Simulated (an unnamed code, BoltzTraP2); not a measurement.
# Band extrema and thermoelectric coefficients of VO, part 2 of 4

Aim: where do the bands of VO have their extrema, how heavy are electrons and holes, and what Seebeck coefficient follows?

unnamed code; DFT PBEsol+U, scalar-relativistic, plane waves, PAW.

So far, gap on the ground-state mesh (eV): step 2 (a first look on a coarse mesh) 2.14.

### 3. Relaxing the structure

Gaps and masses hang on the geometry, which is therefore relaxed at this level first.

Input file input.yaml:

```yaml
crystal:
  lattice:
    - [1.598542, 0.922918, 4.787265]
    - [-1.598542, 0.922918, 4.787265]
    - [0.0, -1.845837, 4.787265]
  atoms:
    - { symbol: V, position: [0.5, 0.5, 0.5], spin: -2.47 }
    - { symbol: V, position: [1.0, 0.0, 0.0], spin: 2.47 }
    - { symbol: O, position: [0.250003, 0.250003, 0.250003] }
    - { symbol: O, position: [0.749997, 0.749997, 0.749997] }
kpoints:
  mp_grid: { grid: [12, 12, 12] }
hamiltonian:
  xc: pbesol
  hubbard: { sites: [{ species: V, l: d, u_eff: 3.25 }] }
scf:
  occupations: { method: gaussian, width: 0.02 }
output:
  forces: true
  stress: true
  eigenvalues: true
  populations: true
magnetization:
  spin_polarized: true
relax:
  adjacent_minimum: "off"
  f_tol: 0.005
  max_steps: 80
  cell: { stress_tol: 0.05 }
```

Command:

```sh
$ dft run input.yaml --threads 2 --pin off --max-ram 5120MiB --backend cpu --events-out ev --progress --plain --runs-dir out
```

Numbers of over 12 decimals in the logs are rounded to 6 here.

Output:

```text
[...]
Crystal: 4 atoms, lattice volume = 42.377 Å³
Basis set: ecut = 420 eV, 861 PW (Γ), FFT grids on a1−a3, a2−a3, a3, exchange–correlation on 48×48×72 points (8 copies of the dense FFT grid, shifted against one another)
Bands: 26, of which v1, the nominal top of the filled ones, is band 19 counted from 1 (18 counted from 0)
Symmetry: 12 space group operations
[...]
k-points: 189 of 1728
[...]
Starting moments: Σ|m| = 4.94 μB on 2 of 4 sites
[...]
SCF iter   1: F=—  HF=-6889.615694 eV  |F-HF|=—  |Δ(HF+E_count)|=         —  Δρ=1.05e-1 (↑1.05e-1 ↓1.05e-1)  dr2=1.21e1  dr2_m=1.26e0  M=0.000 μB ∫|m|=6.208 μB  β_m=1.00  ethr=3.10e-3  ⟨swp⟩=3.6  Hψ=34360  notcnv=0
[...]
SCF iter   9: F=—  HF=-6890.702630 eV  |F-HF|=—  |Δ(HF+E_count)|=   1.78e-2  Δρ=3.98e-4 (↑3.98e-4 ↓3.98e-4)  dr2=1.84e-4  dr2_m=1.26e-5  M=0.000 μB ∫|m|=5.687 μB  β_m=0.30  ethr=2.42e-6  ⟨swp⟩=2.3  Hψ=15054  notcnv=0  defer=704
[...]
spin-set hold released at iteration 9 (settled: charge residual and site-moment steps within their bounds): the magnetisation degrees of freedom join the quasi-Newton model from the next iteration; the mixer history was flushed
SCF iter  10: F=—  HF=-6890.712082 eV  |F-HF|=—  |Δ(HF+E_count)|=   9.45e-3  Δρ=2.91e-4 (↑2.91e-4 ↓2.91e-4)  dr2=2.98e-5  dr2_m=1.91e-5  M=0.000 μB ∫|m|=5.685 μB  β_m=0.65  ethr=4.83e-7  ⟨swp⟩=2.0  Hψ=13816  notcnv=0  defer=704
[...]
SCF iter  22: F=-6890.722368 eV  HF=-6890.722368 eV  |F-HF|=6.87e-9  |Δ(HF+E_count)|=   3.12e-9  Δρ=2.46e-6 (↑2.46e-6 ↓2.43e-6)  dr2=7.94e-9  dr2_m=9.58e-11  M=0.000 μB ∫|m|=5.674 μB  ethr=2.29e-11  ⟨swp⟩=1.3  Hψ=27319  notcnv=0
SCF 1 converged in 22 iterations: F = -6890.722368 eV  dr2 = 7.94e-9
[...]
relax step   1: F+E_penalty+E_count = -6890.72236819 eV  Δ(F+E_penalty+E_count) = +0.000e0 eV  max|allowed force component| = 5.133e-4 eV/Å  Δτ_max = 0.0000 Å  P = -7.775 GPa  Ω = 42.377 Å³  (22 SCF iters, dr2 threshold 1.00e-7 eV, accepted)
Crystal: 4 atoms, lattice volume = 41.052 Å³
Basis set: ecut = 420 eV, 813 PW (Γ), FFT grids on a1−a3, a2−a3, a3, exchange–correlation on 48×48×72 points (8 copies of the dense FFT grid, shifted against one another)
[...]
Starting moments: Σ|m| = 4.94 μB on 2 of 4 sites; this step starts from the density that it was given
[...]
WARN: the translation (0.5, 0.5, 0.5) carries every atom to within crystal.symmetry.tolerance of an atom of its element with the starting moment reversed, but both spin channels are solved: site 2 translated lies 3.60e-6 (fractional; 2.97e-5 Å) from site 3 (counted from 0 in this solve's list of atoms, which can differ from the deck's where the deck declares a space group, asks for a supercell or sets defects), and o [...]
iter 1 solved again at ethr=4.18e-6 eV; its pass at ethr=3.10e-3 eV (dr2=1.59e-3 eV) is discarded
[...]
SCF iter   6: F=-6890.771413 eV  HF=-6890.771412 eV  |F-HF|=1.59e-7  |Δ(HF+E_count)|=   8.72e-6  Δρ=2.11e-5 (↑2.11e-5 ↓2.08e-5)  dr2=1.08e-7  dr2_m=1.18e-7  M=0.000 μB ∫|m|=5.641 μB  ethr=1.05e-9  ⟨swp⟩=5.1  Hψ=37839  notcnv=0
SCF 2 converged in 6 iterations: F = -6890.771413 eV  dr2 = 1.08e-7
relax step   2: F+E_penalty+E_count = -6890.77141258 eV  Δ(F+E_penalty+E_count) = -4.904e-2 eV  max|allowed force component| = 1.890e-4 eV/Å  Δτ_max = 0.0000 Å  P = -2.377 GPa  Ω = 41.052 Å³  energy of the carried Pulay correction = +5.361e-3 eV  (6 SCF iters, dr2 threshold 4.00e-7 eV, accepted)
Crystal: 4 atoms, lattice volume = 40.429 Å³
Basis set: ecut = 420 eV, 789 PW (Γ), FFT grids on a1−a3, a2−a3, a3, exchange–correlation on 48×48×72 points (8 copies of the dense FFT grid, shifted against one another)
the translation (0.5, 0.5, 0.5) carries every atom to within crystal.symmetry.tolerance of an atom of its element with the starting moment reversed, but both spin channels are solved: site 3 translated lies 1.48e-7 (fractional; 1.21e-6 Å) from site 2 (counted from 0 in this solve's list of atoms, which can differ from the deck's where the deck declares a space group, asks for a supercell or sets defects), and one cha [...]
[...]
SCF iter   6: F=-6890.778869 eV  HF=-6890.778869 eV  |F-HF|=3.08e-8  |Δ(HF+E_count)|=   2.16e-6  Δρ=1.04e-5 (↑1.03e-5 ↓1.04e-5)  dr2=2.13e-8  dr2_m=2.91e-8  M=0.000 μB ∫|m|=5.610 μB  ethr=5.76e-10  ⟨swp⟩=4.8  Hψ=34736  notcnv=0
SCF 3 converged in 6 iterations: F = -6890.778869 eV  dr2 = 2.13e-8
relax step   3: F+E_penalty+E_count = -6890.77886897 eV  Δ(F+E_penalty+E_count) = -7.456e-3 eV  max|allowed force component| = 7.397e-6 eV/Å  Δτ_max = 0.0000 Å  P = +0.147 GPa  Ω = 40.429 Å³  energy of the carried Pulay correction = +7.961e-3 eV  (6 SCF iters, dr2 threshold 4.00e-7 eV, accepted)
[...]
relax step   4: F+E_penalty+E_count = -6890.77878417 eV  Δ(F+E_penalty+E_count) = +8.480e-5 eV  max|allowed force component| = 5.411e-7 eV/Å  Δτ_max = 0.0000 Å  P = -0.003 GPa  Ω = 40.455 Å³  energy of the carried Pulay correction = +7.851e-3 eV  (5 SCF iters, dr2 threshold 1.04e-7 eV, accepted)
[...]
relax step   5: F+E_penalty+E_count = -6890.77251200 eV  Δ(F+E_penalty+E_count) = +6.272e-3 eV  max|allowed force component| = 1.770e-6 eV/Å  Δτ_max = 0.0000 Å  P = -0.261 GPa  Ω = 40.455 Å³  stress off target by 2.66e-1 GPa  SCF on the basis re-selected at this cell (its energy is not comparable with the rows above)  (8 SCF iters)
[...]
relax step   6: F+E_penalty+E_count = -6890.77282283 eV  Δ(F+E_penalty+E_count) = -3.108e-4 eV  max|allowed force component| = 1.354e-6 eV/Å  Δτ_max = 0.0000 Å  P = +0.003 GPa  Ω = 40.393 Å³  energy of the carried Pulay correction = +2.611e-4 eV  (4 SCF iters, dr2 threshold 1.77e-7 eV, accepted)
[...]
SCF iter   7: F=-6890.772577 eV  HF=-6890.772577 eV  |F-HF|=6.37e-12  |Δ(HF+E_count)|=  1.64e-11  Δρ=1.23e-7 (↑5.04e-8 ↓1.23e-7)  dr2=8.13e-12  dr2_m=1.40e-12  M=0.000 μB ∫|m|=5.607 μB  ethr=1.00e-12  ⟨swp⟩=3.7  Hψ=25501  notcnv=0
SCF 7 converged in 7 iterations: F = -6890.772577 eV  dr2 = 8.13e-12
relax step   7: F+E_penalty+E_count = -6890.77257703 eV  Δ(F+E_penalty+E_count) = +2.458e-4 eV  max|allowed force component| = 2.813e-7 eV/Å  Δτ_max = 0.0000 Å  P = -0.002 GPa  Ω = 40.393 Å³  stress off target by 2.01e-3 GPa  SCF on the basis re-selected at this cell (its energy is not comparable with the rows above)  (7 SCF iters)
[...]
SCF converged after 7 iterations
Magnetization: 0.0000 μB (19.0000 up, 19.0000 down)
Absolute magnetization: 5.6038 μB (∫|ρ↑−ρ↓|, with the PAW one-centre terms)
[...]
Per-site moments (μB) at R_I (Å): [(-2.202794, 0.893069), (2.202793, 0.893069), (3.6519213379916395e-8, 0.893069), (3.65192126601931e-8, 0.893069)]
Free energy (F): -6890.772577 eV
[...]
Internal energy: -6890.772577 eV  (E = F + TS)
E sigma→0 (E₀):  -6890.772577 eV
Fermi energy:    15.446425 eV
[...]
--- Stress (GPa, compression-positive) ---
       -0.002014       0.000000      -0.000000
        0.000000      -0.002014      -0.000000
       -0.000000      -0.000000      -0.000574
  P = ⅓ Tr σ = -0.0015 GPa (-0.015 kbar)
--- Band table (eV; the first three rows and the last of 378) ---
  k-point 0 ↑: bands = [... 15 lower, 11.5474, 13.0069, 13.0069, 13.7180, 16.6236, 17.1557, 17.1557, 19.0382, ... 3 higher]
  k-point 1 ↑: bands = [... 15 lower, 11.3648, 13.0757, 13.1531, 13.7735, 16.8971, 17.2218, 17.4728, 18.7240, ... 3 higher]
  k-point 2 ↑: bands = [... 15 lower, 10.9616, 13.1260, 13.4555, 13.9162, 17.2930, 17.4095, 18.1940, 18.5570, ... 3 higher]
  k-point 188 ↓: bands = [... 15 lower, 10.1046, 13.2197, 13.2197, 13.4034, 17.8170, 18.1605, 18.1605, 18.6411, ... 3 higher]
Occupation matrices written to <dir>
--- Relaxed structure (5 steps of the walk, 5 accepted, 2 SCFs on fresh bases) ---
  F+E_penalty+E_count = -6890.77257703 eV   max|allowed force component| = 2.813e-7 eV/Å   (the final SCF, on the basis selected at the relaxed cell)
  cell:  # Å, volume = 40.3933 Å³
    - [1.573220, 0.908299, 4.711293]
    - [-1.573220, 0.908299, 4.711293]
    - [0, -1.816598, 4.711293]
  atoms:
    - { symbol: V, position: [0.500000, 0.500000, 0.500000] }
    - { symbol: V, position: [1.0, 0.0, 0.0] }
    - { symbol: O, position: [0.250000, 0.250000, 0.250000] }
    - { symbol: O, position: [0.750000, 0.750000, 0.750000] }
--- Löwdin populations: 4 sites ---
  site symbol       q [e]    m [muB]
     0      V     12.0327    -2.8382
     1      V     12.0327     2.8382
     2      O      6.8778     0.0000
     3      O      6.8778     0.0000
  spilling = 0.004706 (of n_electrons = 38.000000)
```

Run time: 36 s. Hardware: 2 threads of AMD EPYC 9R45, shared host; peak memory 0.88 GiB.

Step by step:

| step | energy less that of the first step (eV) | largest force component (eV/Å) | pressure (GPa) | volume (Å³) |
| --- | --- | --- | --- | --- |
| 1 | 0.0000 | 0.0005 | -7.77 | 42.38 |
| 2 | -0.0490 | 0.0002 | -2.38 | 41.05 |
| 3 | -0.0565 | 0.0000 | 0.15 | 40.43 |
| 4 | -0.0564 | 0.0000 | 0.00 | 40.46 |
| 5* | -0.0501 | 0.0000 | -0.26 | 40.46 |
| 6 | -0.0505 | 0.0000 | 0.00 | 40.39 |
| 7* | -0.0502 | 0.0000 | 0.00 | 40.39 |

Relaxation steps marked * repeat the geometry before them on a plane-wave basis chosen anew for their cell, so energy and pressure can jump there.

The run keeps the 12 symmetry operations that it works with, so distortions that break them were not tested.

| conventional cell, symmetrised | before | after | change |
| --- | --- | --- | --- |
| a (Å) | 3.197 | 3.146 | -1.6 % |
| b (Å) | 3.197 | 3.146 | -1.6 % |
| c (Å) | 7.181 | 7.067 | -1.6 % |
| volume (Å³/atom) | 10.59 | 10.10 | -4.7 % |

Final coordinates:

```xyz
4
Lattice="1.5732 0.9083 4.7113 -1.5732 0.9083 4.7113 0.0000 -1.8166 4.7113" Properties=species:S:1:pos:R:3 pbc="T T T"
V     0.0000    0.0000    7.0669
V     1.5732    0.9083    4.7113
O     0.0000    0.0000    3.5335
O     0.0000    0.0000   10.6004
```

Numbers from this step:

- free energy: -6890.7726 eV
- absolute magnetization: 5.604 μB
- site moments: -2.203, 2.203, 3.65e-8, 3.65e-8 μB
- pressure: -0.001534 GPa
- energy per atom: -1722.6931 eV
- volume per atom: 10.10 Å³
- gap by spin: 2.355, 2.355 eV
- gap on the ground-state mesh: 2.355 eV
- direct gap on the ground-state mesh: 2.906 eV

The relaxation ends with a pressure of 0.00 GPa.

### 4. Tight relaxation

The runs that follow take small differences, which need a base closer to rest than an ordinary relaxation gives.

input.yaml, the sections that differ from step 3:

```yaml
crystal:
  lattice:
    - [1.5732197759, 0.9082986971, 4.7112928942]
    - [-1.5732197759, 0.9082986971, 4.7112928942]
    - [0.0, -1.8165978862, 4.7112927993]
  atoms:
    - { symbol: V, position: [0.5, 0.5, 0.5], spin: -2.42 }
    - { symbol: V, position: [1.0, 0.0, 0.0], spin: 2.42 }
    - { symbol: O, position: [0.249999999, 0.249999999, 0.249999999] }
    - { symbol: O, position: [0.750000001, 0.750000001, 0.750000001] }
output:
  forces: true
  stress: true
  eigenvalues: true
  populations: true
  write_density: true
  write_potential: true
  elf: true
  volumetric_format: npy
relax:
  adjacent_minimum: "off"
  f_tol: 0.001
  max_steps: 60
  cell: { stress_tol: 0.01 }
# kpoints, hamiltonian, scf, magnetization: as in step 3
```

Output:

```text
[...]
Crystal: 4 atoms, lattice volume = 40.393 Å³
Basis set: ecut = 420 eV, 789 PW (Γ), FFT grids on a1−a2, a2, −a2+a3, exchange–correlation on 48×72×48 points (8 copies of the dense FFT grid, shifted against one another)
Bands: 26, of which v1, the nominal top of the filled ones, is band 19 counted from 1 (18 counted from 0)
Symmetry: 12 space group operations
[...]
k-points: 189 of 1728
[...]
Starting moments: Σ|m| = 4.84 μB on 2 of 4 sites
Starting magnetic order: antiferromagnet; a translation exchanges its spin sublattices: spin-degenerate at every k-point
[...]
SCF iter   1: F=—  HF=-6889.481251 eV  |F-HF|=—  |Δ(HF+E_count)|=         —  Δρ=1.02e-1 (↑1.02e-1 ↓1.02e-1)  dr2=1.04e1  dr2_m=1.18e0  M=0.000 μB ∫|m|=6.024 μB  β_m=1.00  ethr=3.10e-3  ⟨swp⟩=3.7  Hψ=34395  notcnv=0
[...]
SCF iter  22: F=-6890.772577 eV  HF=-6890.772577 eV  |F-HF|=5.45e-9  |Δ(HF+E_count)|=  7.91e-11  Δρ=2.14e-6 (↑2.14e-6 ↓2.13e-6)  dr2=5.99e-9  dr2_m=7.06e-11  M=0.000 μB ∫|m|=5.607 μB  ethr=1.46e-11  ⟨swp⟩=4.1  Hψ=43662  notcnv=0
SCF 1 converged in 22 iterations: F = -6890.772577 eV  dr2 = 5.99e-9
[...]
relax step   1: F+E_penalty+E_count = -6890.77257702 eV  Δ(F+E_penalty+E_count) = +0.000e0 eV  max|allowed force component| = 1.485e-8 eV/Å  Δτ_max = 0.0000 Å  P = -0.002 GPa  Ω = 40.393 Å³  (22 SCF iters, dr2 threshold 1.00e-7 eV, accepted)
[...]
SCF iter   5: F=-6890.772577 eV  HF=-6890.772577 eV  |F-HF|=9.09e-13  |Δ(HF+E_count)|=  1.82e-12  Δρ=2.13e-8 (↑1.63e-8 ↓2.13e-8)  dr2=2.28e-13  dr2_m=6.40e-14  M=0.000 μB ∫|m|=5.607 μB  ethr=1.00e-12  ⟨swp⟩=4.0  Hψ=29861  notcnv=0
SCF 2 converged in 5 iterations: F = -6890.772577 eV  dr2 = 2.28e-13
relax step   2: F+E_penalty+E_count = -6890.77257703 eV  Δ(F+E_penalty+E_count) = -4.058e-9 eV  max|allowed force component| = 1.527e-7 eV/Å  Δτ_max = 0.0000 Å  P = -0.002 GPa  Ω = 40.393 Å³  stress off target by 2.01e-3 GPa  SCF on the basis re-selected at this cell (its energy is not comparable with the rows above)  (5 SCF iters)
basis re-selected at this cell: Δ(F+E_penalty+E_count) = -4.058e-9 eV, ΔP = +0.000 GPa vs the last step (what re-selecting the basis moved, of the pressure what is left beyond the Pulay correction that the steps carried, after the strain that the cell walked since its last selection, with what the two solves' SCF thresholds leave and, on support functions, any second-order correction that the steps lacked; it is no m [...]
SCF converged after 5 iterations
Magnetization: 0.0000 μB (19.0000 up, 19.0000 down)
Absolute magnetization: 5.6038 μB (∫|ρ↑−ρ↓|, with the PAW one-centre terms)
[...]
Per-site moments (μB) at R_I (Å): [(-2.202793, 0.893069), (2.202793, 0.893069), (9.035465409810459e-10, 0.893069), (9.035464346339738e-10, 0.893069)]
Free energy (F): -6890.772577 eV
[...]
Internal energy: -6890.772577 eV  (E = F + TS)
E sigma→0 (E₀):  -6890.772577 eV
Fermi energy:    15.446425 eV
[...]
--- Stress (GPa, compression-positive) ---
       -0.002013       0.000000       0.000000
        0.000000      -0.002013      -0.000000
       -0.000000      -0.000000      -0.000577
  P = ⅓ Tr σ = -0.0015 GPa (-0.015 kbar)
--- Band table (eV; the first three rows and the last of 378) ---
  k-point 0 ↑: bands = [... 15 lower, 11.5474, 13.0069, 13.0069, 13.7180, 16.6236, 17.1557, 17.1557, 19.0382, ... 3 higher]
  k-point 1 ↑: bands = [... 15 lower, 11.3648, 13.0757, 13.1531, 13.7735, 16.8971, 17.2218, 17.4728, 18.7240, ... 3 higher]
  k-point 2 ↑: bands = [... 15 lower, 10.9616, 13.1260, 13.4555, 13.9162, 17.2930, 17.4095, 18.1940, 18.5570, ... 3 higher]
  k-point 188 ↓: bands = [... 15 lower, 10.1046, 13.2197, 13.2197, 13.4034, 17.8170, 18.1605, 18.1605, 18.6411, ... 3 higher]
Occupation matrices written to <dir>
--- Relaxed structure (1 steps of the walk, 1 accepted, 1 SCFs on fresh bases) ---
[...]
cell:  # Å, volume = 40.3933 Å³
    - [1.573220, 0.908299, 4.711293]
    - [-1.573220, 0.908299, 4.711293]
    - [0.0, -1.816598, 4.711293]
  atoms:
    - { symbol: V, position: [0.500000, 0.500000, 0.5] }
    - { symbol: V, position: [1.0, 0.0, 0.0] }
    - { symbol: O, position: [0.249999999, 0.249999999, 0.249999999] }
    - { symbol: O, position: [0.750000, 0.750000, 0.750000001] }
--- Löwdin populations: 4 sites ---
  site symbol       q [e]    m [muB]
     0      V     12.0327    -2.8382
     1      V     12.0327     2.8382
     2      O      6.8778     0.0000
     3      O      6.8778     0.0000
  spilling = 0.004706 (of n_electrons = 38.000000)
```

Wall time 17 s (2 threads); peak memory 0.85 GiB.

Little changed from the start: no atom moved by 0.005 Å and no cell edge by 0.1 %.

This step gave:

| Quantity | Value |
| --- | --- |
| site moments | -2.203, 2.203, 9.04e-10, 9.04e-10 μB |

Spin density in the ac plane at fractional y = 0.000, with atoms of V within 0.2 Å of it.

Values in e/Å³, 14 rows by 14 columns, each cell a mean:
```
2.6 2.0 0.6 0.1 0.0 0.0 0.0 0.0 0.0 0.0 0.0 0.1 0.4 1.4
1.0 1.5 1.0 0.2 0.1 0.0 0.0 0.0 0.0 0.0 0.0 0.0 0.1 0.4
0.2 0.4 0.7 0.4 0.1 0.0 0.0 0.0 0.0 0.0 0.0 0.0 0.0 0.1
0.1 0.1 0.1 0.3 0.2 0.1 0.0 0.0 0.0 0.0 0.0 0.0 0.0 0.0
0.0 0.0 0.0 0.1 0.1 0.1 0.0 0.0 0.0 0.0 0.0 0.0 0.0 0.0
0.0 0.0 0.0 0.0 0.0 0.1 0.0 0.0 0.0 0.0 0.0 0.0 0.0 0.0
0.0 0.0 0.0 0.0 0.0 0.0 0.0 0.0 0.0 0.0 0.0 0.0 0.0 0.0
0.0 0.0 0.0 0.0 0.0 0.0 0.0 0.0 0.0 0.0 0.0 0.0 0.0 0.0
0.0 0.0 0.0 0.0 0.0 0.0 0.0 0.0 0.1 0.1 0.1 0.0 0.0 0.0
0.0 0.0 0.0 0.0 0.0 0.0 0.0 0.0 0.0 0.1 0.2 0.1 0.1 0.0
0.1 0.0 0.0 0.0 0.0 0.0 0.0 0.0 0.0 0.1 0.3 0.4 0.2 0.1
0.3 0.1 0.0 0.0 0.0 0.0 0.0 0.0 0.0 0.0 0.1 0.7 1.0 0.6
1.2 0.4 0.1 0.0 0.0 0.0 0.0 0.0 0.0 0.0 0.1 0.4 1.5 2.0
2.7 1.2 0.3 0.1 0.0 0.0 0.0 0.0 0.0 0.0 0.1 0.2 1.0 2.6
```
Columns run along a (5.0 Å), rows up along c (5.0 Å). Atoms in or near the plane, at fractional coordinates: V at (0.00, 0.00).

ELF in the ac plane at fractional y = 0.000, with atoms of V within 0.2 Å of it. It is the smooth field of the valence electrons, not physical close to the nuclei.

Ten even steps from '_' (0.09) to '@' (0.78), each cell a mean:
```
@@@@**....::::__________++@@
%%@@%%--__--++==..______..++
::++##++__::##%%++::________
____::--..__**@@@@**::______
..::..______::%%@@@@**::____
..==++==..____==%%@@@@++..__
__--##%%##--____==%%@@%%==__
__..++%%@@%%==____::**##++::
____::**@@@@%%--______::--::
______::##@@@@##..__..____..
________::**%%%%==__--++--..
--..______::++##++..::##%%**
%%++..______..--==::__++@@@@
@@%%--__________....__::%%@@
```
Columns run along a (5.0 Å), rows up along c (5.0 Å). Atoms in or near the plane, at fractional coordinates: V at (0.00, 0.00).

Valence density in the ac plane at fractional y = 0.000, with atoms of V within 0.2 Å of it. It is the smooth field of the valence electrons, not physical close to the nuclei.

Ten steps, logarithmic in the rise over the least value, from '0' (0 e/Å³) to '9' (14 e/Å³), each cell a mean:
```
99731110000148
79852222100014
36752233210001
12443124431000
01222113443100
01221102344210
01333100234320
01244310012321
00134431111221
00013443123221
10001343224553
41000123224787
84100011112699
98410000001379
```
Columns run along a (5.0 Å), rows up along c (5.0 Å). Atoms in or near the plane, at fractional coordinates: V at (0.00, 0.00).

(Continued in part 3 of 4.)

[Launcher and loader lines and one remark on files are left out of these logs.]

[Logs are printed without paths, hosts, clocks, repeated set-up lines and the standing remarks that a program may print on its own settings, such as how far it seeks lower states.]

[Hosts, paths, dates, database ids (printed as entryN), source tags and the programs' standing remarks are cut or masked in the printed files.]
